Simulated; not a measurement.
**Magnetocrystalline anisotropy of GdSi2Rh2**

Spin–orbit coupling ties the moments of GdSi2Rh2 to the lattice. Along which direction, and how strongly?

Program: an electronic-structure code. Level of theory: PBEsol with U = 6 eV on Gd f; plane-wave spin-polarised DFT, collinear, default PAW files, self-consistent single point. Results are calculated unless marked as measured.

**1. The structure**

The structure is tetragonal, space group I4/mmm (No. 139). The conventional cell has a = 4.054 Å, b = 4.054 Å, c = 10.013 Å, α = 90.00°, β = 90.00°, γ = 90.00°. Nearest to Gd lie 10 Si at 3.12 to 3.77 Å and 8 Rh at 3.22 Å. Nearest to Si lie 4 Rh at 2.39 Å and 1 Si at 2.47 Å and 5 Gd at 3.12 to 3.77 Å. Rh has 4 Si at 2.39 Å and 4 Rh at 2.87 Å and 4 Gd at 3.22 Å nearest. Farther neighbours are not listed.

**2. The magnetic state**

The anisotropy is taken about the antiferromagnetic state from the start «antiferro q=(1/2,1/2,1/2) +−», the lowest with moments of 4 typed orders that finished; other orders were not tried. Wavevectors q are in fractions of the reciprocal vectors of the smallest cell of the crystal, not of the conventional one.

input.yaml

```yaml
crystal:
  lattice:
    - [-4.05424238, 4.05424238, 10.01273696]
    - [0.0, 0.0, 10.01273696]
    - [0.0, 4.05424238, 0.0]
  atoms:
    - { symbol: Gd, position: [0.0, 0.0, 0.0], spin: 7.0 }
    - { symbol: Gd, position: [0.5, 0.0, 0.0], spin: -7.0 }
    - { symbol: Si, position: [0.0, 0.62313372, 0.0] }
    - { symbol: Si, position: [0.5, 0.62313372, 0.0] }
    - { symbol: Si, position: [0.0, 0.37686628, 0.0] }
    - { symbol: Si, position: [0.5, 0.37686628, 0.0] }
    - { symbol: Rh, position: [0.0, 0.25, 0.5] }
    - { symbol: Rh, position: [0.5, 0.25, 0.5] }
    - { symbol: Rh, position: [0.5, 0.75, 0.5] }
    - { symbol: Rh, position: [0.0, 0.75, 0.5] }
magnetization:
  spin_polarized: true
kpoints:
  mp_grid: { grid: [7, 14, 14] }
hamiltonian:
  xc: pbesol
  hubbard: { sites: [{ species: Gd, l: f, u_eff: 6.0 }] }
scf:
  occupations: { method: fermi_dirac, width: 0.05 }
checkpoint:
  write: ground.run
  compress: false
  write_wavefunctions: false
  write_every: 100000
```

The run is started by

```bash
dft run input.yaml --threads 4 --pin off --max-ram 8192MiB --backend cpu --events-out ev --progress --plain --runs-dir out
```

Numbers of over 12 decimals in the logs are rounded to 6 here.

The program printed:

```text
basis.fft_grid_basis auto: the FFT boxes are laid along the combinations [[1, -1, -1], [0, 1, 0], [0, 0, 1]] of the cell's own vectors, 4.054, 10.013 and 4.054 Å long. The dense box has 30×72×30 points. Along the cell's own vectors, as sized, it would have 80×72×30, 2.67 times as many. basis.fft_grid_basis: typed keeps the cell's own vectors: state it where this run's energies or levels are differenced outside the engine with another run's, or held beside a run that keeps those vectors.
Gd: projections on atomic orbitals take those of the free atom [Kr 4d10] 4f7 5s2 5p6 5d1 6s2, of charge +0.00 (hamiltonian.pseudopotentials.projection_atoms); the dataset's partial waves leave at most 2.5e-4 of an orbital's norm unspanned inside its sphere
Si: projections on atomic orbitals take those of the free atom [Ne] 3s2 3p2, of charge +0.00 (hamiltonian.pseudopotentials.projection_atoms); the dataset's partial waves leave at most 6.1e-8 of an orbital's norm unspanned inside its sphere
Rh: projections on atomic orbitals take those of the free atom [Ar 3d10] 4s2 4p6 4d8 5s1, of charge +0.00 (hamiltonian.pseudopotentials.projection_atoms); the dataset's partial waves leave at most 8.9e-6 of an orbital's norm unspanned inside its sphere
Engine: dft, aarch64-unknown-linux-gnu
Pseudopotentials: kind: paw
Pseudopotential: Gd, paw, valence charge 18, recommended cutoff 420 eV (normal), Gd.paw
Pseudopotential: Si, paw, valence charge 4, recommended cutoff 420 eV (normal), Si.paw
Pseudopotential: Rh, paw, valence charge 17, recommended cutoff 420 eV (normal), Rh.paw
Functional definition: PBEsol
  exchange = pbesol_x
  correlation = pbesol_c
Crystal: 10 atoms, lattice volume = 164.578 Å³
Basis set: ecut = 420 eV, 3249 PW (Γ), FFT grids on a1−a2−a3, a2, a3
Bands: 81, of which v1, the nominal top of the filled ones, is band 60 counted from 1 (59 counted from 0)
Symmetry: 16 space group operations
Space group: P4/mmm (ITA 123), of the structure as read, at distance tolerance 5.5e-5 Å
Magnetic group: BNS 123.350 (UNI 1010), of the structure as read, at distance tolerance 5.5e-5 Å
k-points: 144 of 1372
Non-local potential: Gd, projectors of the file, l = 0: 3, l = 1: 2, l = 2: 2, l = 3: 3
Non-local potential: Si, projectors of the file, l = 0: 2, l = 1: 2, l = 2: 2
Non-local potential: Rh, projectors of the file, l = 0: 3, l = 1: 2, l = 2: 2, l = 3: 1
PAW form: soft (Blöchl's): semilocal exchange-correlation on the pseudo side does not see the compensation charge
PAW frozen core: Gd, regenerated for the run's functional, and the local potential with it (the file was generated under x = pbe(κ = 0.804, μ = 0.219515), c = pbe(β = 0.066725))
PAW frozen core: Si, regenerated for the run's functional, and the local potential with it (the file was generated under x = pbe(κ = 0.804, μ = 0.219515), c = pbe(β = 0.066725))
PAW frozen core: Rh, regenerated for the run's functional, and the local potential with it (the file was generated under x = pbe(κ = 0.804, μ = 0.219515), c = pbe(β = 0.066725))
PAW one-centre angular grid: Gd, 590 points (default); XC on 64 Gauss nodes
PAW one-centre angular grid: Si, 110 points (default); XC on 64 Gauss nodes
PAW one-centre angular grid: Rh, 590 points (default); XC on 64 Gauss nodes
Initial density: superposition of atomic densities (chi_scale 0.1, normalization cell, long waves kept (reshape's long-wave potential 0.00 eV rms))
Starting moments: Σ|m| = 14 μB on 2 of 10 sites
Starting magnetic order: antiferromagnet; a translation exchanges its spin sublattices: spin-degenerate at every k-point
Initial wavefunctions: pseudopotential atomic-orbital guess
Functional: x = pbesol(κ = 0.804, μ = 0.123457), c = pbesol(β = 0.046)
SCF iter   1: F=—  HF=-46320.216453 eV  |F-HF|=—  |Δ(HF+E_count)|=         —  Δρ=9.49e-2 (↑9.49e-2 ↓9.49e-2)  dr2=9.60e1  dr2_m=4.03e-1  M=0.000 μB ∫|m|=14.671 μB  β_m=0.30  ethr=3.10e-3  ⟨swp⟩=5.9  Hψ=44651  notcnv=0  defer=178
Mixer restart at iter 1: flushing history
preconditioner: auto → Kerker (q_TF=auto, 2.588 Å⁻¹)  [metal: Δε(μ)=0.004 eV  Ē_g=9.563 eV  σ=0.050 eV  W_gap=0.02  n_scr=56 (ndim 8)  ℏωp=26.5 eV  f_vac=0.000  D(μ)=6.18/eV (n_scr^D=56)]
spin=Collinear: Kerker preconditioning applied to the charge; magnetization (m = ρ↑ − ρ↓) channel mixes plain (no charge-response kernel on spin).
SCF iter   2: F=—  HF=-46307.743565 eV  |F-HF|=—  |Δ(HF+E_count)|=    1.25e1  Δρ=3.43e-2 (↑3.43e-2 ↓3.43e-2)  dr2=8.41e0  dr2_m=3.55e-1  M=0.000 μB ∫|m|=14.652 μB  β_m=0.36  ethr=3.10e-3  ⟨swp⟩=3.8  Hψ=27040  notcnv=0  defer=452
SCF iter   3: F=—  HF=-46307.253707 eV  |F-HF|=—  |Δ(HF+E_count)|=   4.90e-1  Δρ=1.64e-2 (↑1.64e-2 ↓1.64e-2)  dr2=4.66e-1  dr2_m=2.08e-1  M=0.000 μB ∫|m|=14.741 μB  β_m=0.68  ethr=3.10e-3  ⟨swp⟩=3.0  Hψ=20560  notcnv=0  defer=464
SCF iter   4: F=—  HF=-46308.255455 eV  |F-HF|=—  |Δ(HF+E_count)|=    1.00e0  Δρ=4.76e-3 (↑4.76e-3 ↓4.76e-3)  dr2=1.55e-1  dr2_m=3.41e-4  M=0.000 μB ∫|m|=14.820 μB  β_m=0.62  ethr=3.88e-4  ⟨swp⟩=3.1  Hψ=24448  notcnv=0  defer=464
SCF iter   5: F=—  HF=-46308.223395 eV  |F-HF|=—  |Δ(HF+E_count)|=   3.21e-2  Δρ=1.71e-3 (↑1.71e-3 ↓1.71e-3)  dr2=2.57e-2  dr2_m=3.24e-5  M=0.000 μB ∫|m|=14.848 μB  β_m=0.81  ethr=1.29e-4  ⟨swp⟩=3.2  Hψ=21996  notcnv=0  defer=1708
SCF iter   6: F=—  HF=-46308.215414 eV  |F-HF|=—  |Δ(HF+E_count)|=   7.98e-3  Δρ=5.17e-4 (↑5.17e-4 ↓5.17e-4)  dr2=3.26e-3  dr2_m=1.44e-5  M=0.000 μB ∫|m|=14.858 μB  β_m=0.84  ethr=2.14e-5  ⟨swp⟩=2.0  Hψ=17634  notcnv=0  defer=1708
SCF iter   7: F=—  HF=-46308.214638 eV  |F-HF|=—  |Δ(HF+E_count)|=   7.76e-4  Δρ=1.59e-4 (↑1.59e-4 ↓1.59e-4)  dr2=2.26e-4  dr2_m=1.64e-6  M=0.000 μB ∫|m|=14.864 μB  β_m=0.92  ethr=2.72e-6  ⟨swp⟩=2.0  Hψ=18999  notcnv=0  defer=1708
SCF iter   8: F=—  HF=-46308.214613 eV  |F-HF|=—  |Δ(HF+E_count)|=   2.45e-5  Δρ=4.51e-5 (↑4.51e-5 ↓4.51e-5)  dr2=1.12e-5  dr2_m=5.24e-8  M=0.000 μB ∫|m|=14.867 μB  β_m=0.96  ethr=1.89e-7  ⟨swp⟩=2.2  Hψ=20302  notcnv=0  defer=1641
SCF iter   9: F=—  HF=-46308.214612 eV  |F-HF|=—  |Δ(HF+E_count)|=   1.59e-6  Δρ=1.41e-5 (↑1.41e-5 ↓1.41e-5)  dr2=2.07e-6  dr2_m=2.65e-9  M=0.000 μB ∫|m|=14.868 μB  β_m=0.98  ethr=9.36e-9  ⟨swp⟩=2.0  Hψ=17912  notcnv=0  defer=1641
SCF iter  10: F=—  HF=-46308.214612 eV  |F-HF|=—  |Δ(HF+E_count)|=   1.18e-7  Δρ=4.75e-6 (↑4.75e-6 ↓4.75e-6)  dr2=1.32e-7  dr2_m=6.30e-9  M=0.000 μB ∫|m|=14.868 μB  β_m=0.99  ethr=1.73e-9  ⟨swp⟩=2.0  Hψ=18116  notcnv=0  defer=1641
SCF iter  11: F=-46308.214612 eV  HF=-46308.214612 eV  |F-HF|=5.60e-9  |Δ(HF+E_count)|=   1.20e-8  Δρ=8.07e-7 (↑8.07e-7 ↓8.07e-7)  dr2=9.55e-9  dr2_m=1.55e-11  M=0.000 μB ∫|m|=14.868 μB  ethr=8.33e-11  ⟨swp⟩=2.3  Hψ=32527  notcnv=0
SCF 1 converged in 11 iterations: F = -46308.214612 eV  dr2 = 9.55e-9
[...]
SCF converged after 11 iterations
Magnetization: 0.0000 μB (60.0000 up, 60.0000 down)
Absolute magnetization: 14.8691 μB (∫|ρ↑−ρ↓|, with the PAW one-centre terms)
Spin contamination: 7.2170 ħ² per cell (⟨S²⟩ above its minimum at these occupations)
Per-site moments (μB) at R_I (Å): [(7.117212, 1.287271), (-7.117212, 1.287271), (-0.000134482, 0.986800), (0.000134482, 0.986800), (-0.000134482, 0.986800), (0.000134482, 0.986800), (1.7829471792463625e-16, 0.986800), (-3.777574244758679e-16, 0.986800), (-4.399876645612205e-16, 0.986800), (3.265739763303691e-16, 0.986800)]
Free energy (F): -46308.214612 eV
Harris-Foulkes:  -46308.214612 eV  (|F-HF|=5.60e-9)
Internal energy: -46308.181969 eV  (E = F + TS)
E sigma→0 (E₀):  -46308.198290 eV
Entropy (-TS):   -0.032643 eV (-3.264 meV/atom)
Fermi energy:    16.010804 eV
--- Per-component energies (eV) ---
  E_band       = -597.521521
  E_kinetic    = 3286.115153
  E_local      = -12978.286986  (includes V_loc(G=0)·N_el)
  E_nonlocal   = 2099.745270
  E_hartree    = 5081.206613
  E_xc         = -1577.468488
  E_vxc        = -1821.033343  (∫ρ·V_xc dr)
  E_hubbard    = 0.170934  (on-site DFT+U / exact-exchange correction)
  E_vhub       = -41.777469  (the Hubbard potential's part of the band-sum identity)
  E_paw        = -28781.694083  (= ΣΔE_a)
  E_vpaw       = -1304.703387  (= ΣTr[D̂ρ^β])
  E_aug_tail   = 0.003457  (compensation charges beyond the density's cutoff)
  E_ewald      = -13440.527221
  E_core_change = 2.553383  (= ΣΔE_core)
  E_smearing   = -0.032643  (= −TS)
  E_closure    = 0.000000  (closes the sum)
  Σ components = -46308.214612   (vs F -46308.214612, Δ=0.00e0)
Occupation matrices written to <dir>
```

Elapsed: 73 s, on 4 threads of Arm Neoverse V1, shared host; peak memory 3 GiB; 4.7 min of CPU time.

In the SCF lines HF is the Harris–Foulkes energy and dr2 the Hartree energy of the density residual, in eV; the loop may stop once dr2 is under the threshold and the program's other checks hold. Hψ counts applications of the Hamiltonian.

Site moment by atom:

```csv
atom,site moment (μB)
Gd1,7.12
Gd2,-7.12
Si3,0.00
Si4,0.00
Si5,0.00
Si6,0.00
Rh7,0.00
Rh8,0.00
Rh9,0.00
Rh10,0.00
```

**3. Anisotropy on a 5×10×10 mesh**

Without spin–orbit coupling the computed energy does not depend on the moments' direction. This run adds it in second variation and turns the moments along several directions.

Changes to input.yaml since step 2:

```diff
@@ -6,4 +6,4 @@
   atoms:
-    - { symbol: Gd, position: [0.0, 0.0, 0.0], spin: 7.0 }
-    - { symbol: Gd, position: [0.5, 0.0, 0.0], spin: -7.0 }
+    - { symbol: Gd, position: [0.0, 0.0, 0.0], spin: 7.1 }
+    - { symbol: Gd, position: [0.5, 0.0, 0.0], spin: -7.1 }
     - { symbol: Si, position: [0.0, 0.62313372, 0.0] }
@@ -25,6 +25,9 @@
   occupations: { method: fermi_dirac, width: 0.05 }
+  lower_state_search: "off"
+output:
+  eigenstates:
+    nscf_kmesh: { grid: [5, 10, 10] }
+    top_band: c180
+    magnetocrystalline_anisotropy: {}
 checkpoint:
-  write: ground.run
-  compress: false
-  write_wavefunctions: false
-  write_every: 100000
+  read: ground.run
```

The program printed:

```text
Warning: checkpoint.read: spin seed differs: saved …, current …; the loaded state replaces the seed-built initial guess (but the starting_ns of a DFT+U solve that opens without the state's occupation matrices), so the run may converge into the producing seed's basin, or, where the symmetry group that follows from this deck's starting moments and starting_ns does not hold the saved magnetisation, lose that magnetisation at its first build. Where atoms have moved since the state was saved, this difference can also decide whether moments are moved with them. A self-consistent run of this deck without the state starts from its starting moments and, under a DFT+U term, its starting_ns
[...]
Crystal: 10 atoms, lattice volume = 164.578 Å³
Basis set: ecut = 420 eV, 3249 PW (Γ), FFT grids on a1−a2−a3, a2, a3
Bands: 81, of which v1, the nominal top of the filled ones, is band 60 counted from 1 (59 counted from 0)
Symmetry: 16 space group operations
[...]
k-points: 144 of 1372
[...]
Stability of the state it starts from, as read at its close in the collinear treatment: not read negative (Ritz values of 1 − χ₀K, real part plus size of imaginary part, from 0.88 to 0.98, by its mixing steps under the symmetry group of the SCF that read it); its run was given moments
Starting moments: Σ|m| = 14.2 μB on 2 of 10 sites; this step starts from the density that it was given
[...]
the translation (0.5, 0, 0) carries every atom to within crystal.symmetry.tolerance of an atom of its element with the starting moment reversed, but both spin channels are solved: the run starts from a saved state that isn't shown to keep it, or this solve from the single point that its walk made first
iter 1 solved again at ethr=1.24e-7 eV; its pass at ethr=3.10e-3 eV (dr2=1.49e-4 eV) is discarded
SCF iter   1: F=—  HF=-46308.214612 eV  |F-HF|=—  |Δ(HF+E_count)|=         —  Δρ=8.95e-7 (↑8.92e-7 ↓8.95e-7)  dr2=1.10e-8  dr2_m=2.33e-11  M=-0.000 μB ∫|m|=14.868 μB  β_m=0.30  ethr=1.24e-7  ⟨swp⟩=3.2  Hψ=158489  notcnv=0
eigensolver tolerance schedule: the retry pair's looser diagonalisation over-reported the residual by 13617.08 of it (diagonalisation noise at 1.20 of the residual, at the tolerance the schedule requests for it); recorded, not acted on — ethr = c·dr2/N_el stays at c = 1.0e-1
[...]
SCF iter   2: F=—  HF=-46308.214612 eV  |F-HF|=—  |Δ(HF+E_count)|=   2.92e-7  Δρ=7.18e-7 (↑7.18e-7 ↓7.18e-7)  dr2=6.89e-9  dr2_m=1.58e-11  M=-0.000 μB ∫|m|=14.868 μB  β_m=0.50  ethr=9.13e-12  ⟨swp⟩=7.8  Hψ=102931  notcnv=0
SCF iter   3: F=-46308.214612 eV  HF=-46308.214612 eV  |F-HF|=1.84e-9  |Δ(HF+E_count)|=  3.49e-10  Δρ=3.86e-7 (↑3.86e-7 ↓3.86e-7)  dr2=2.55e-9  dr2_m=4.01e-12  M=0.000 μB ∫|m|=14.868 μB  ethr=5.74e-12  ⟨swp⟩=1.0  Hψ=48379  notcnv=0
SCF 1 converged in 3 iterations: F = -46308.214612 eV  dr2 = 2.55e-9
[...]
NSCF: frozen V_eff on 63 k-points
Magnetocrystalline anisotropy: 0 of 63 k-points coupled
Magnetocrystalline anisotropy: 18 of 63 k-points coupled
[...]
Magnetocrystalline anisotropy: 63 of 63 k-points coupled
WARN: output.eigenstates.magnetocrystalline_anisotropy: its error can be most of it. The directions' energies differ by 7.87e-5 eV, and taking the induced magnetisation to first order in the spin–orbit coupling leaves an estimated error of 4.64e-4 eV. Compare self-consistent runs with magnetization.spin_orbit
SCF converged after 3 iterations
Magnetization: 0.0000 μB (60.0000 up, 60.0000 down)
Absolute magnetization: 14.8691 μB (∫|ρ↑−ρ↓|, with the PAW one-centre terms)
[...]
Per-site moments (μB) at R_I (Å): [(7.117211, 1.287271), (-7.117211, 1.287271), (-0.000134805, 0.986800), (0.000134803, 0.986800), (-0.000134805, 0.986800), (0.000134803, 0.986800), (5.023692297668474e-10, 0.986800), (5.023693169608425e-10, 0.986800), (5.023691018888011e-10, 0.986800), (5.023691100154469e-10, 0.986800)]
Free energy (F): -46308.214612 eV
[...]
Internal energy: -46308.181969 eV  (E = F + TS)
E sigma→0 (E₀):  -46308.198290 eV
Entropy (-TS):   -0.032643 eV (-3.264 meV/atom)
Fermi energy:    16.010806 eV
[...]
--- Band table (eV; the first three rows and the last of 288) ---
  k-point 0 ↑: bands = [... 56 lower, 15.4223, 15.6908, 15.6908, 15.9809, 15.9810, 15.9932, 17.4101, 18.1541, ... 17 higher]
  k-point 1 ↑: bands = [... 56 lower, 15.0984, 15.1775, 15.3959, 16.1974, 16.2755, 16.4958, 17.3792, 17.5761, ... 17 higher]
  k-point 2 ↑: bands = [... 56 lower, 14.5193, 15.1462, 15.3315, 16.4559, 16.4650, 16.5716, 17.1198, 18.0333, ... 17 higher]
  k-point 143 ↓: bands = [... 56 lower, 13.3986, 15.5884, 15.7132, 15.8144, 16.1712, 16.2958, 16.3324, 18.1281, ... 17 higher]
Occupation matrices written to <dir>
```

Wall time 5.3 min (4 threads); peak memory 3.6 GiB; 21 min of CPU time.

Numbers from this step:

| Property | Result |
| --- | --- |
| free energy | -46308.2146 eV |
| symmetry operations | 16 |
| final state | antiferromagnetic |
| electrons in the Hubbard shells | 7.020, 7.020 electrons |
| kernel scale | 1.012 |
| Goldstone residual | 0.007172 |
| uniaxial constants K1, K2 | 0.06632, 0.01181 meV |
| K1, K2 by tetrahedra | 0.07666, 0.005341 meV |

(Continued in part 2 of 2.)

[Logs and program files are shortened in this print: banners, set-up blocks, solver, clock and traceback lines can be left out without a mark of their own.]

[Logs are printed without paths, hosts, clocks, repeated set-up lines and the standing remarks that a program may print on its own settings, such as how far it seeks lower states.]

[Hosts, paths, dates, database ids (printed as entryN), source tags and the programs' standing remarks are cut or masked in the printed files.]

[Where a cell is said to come from a database of computed structures, the database is the Materials Project.]
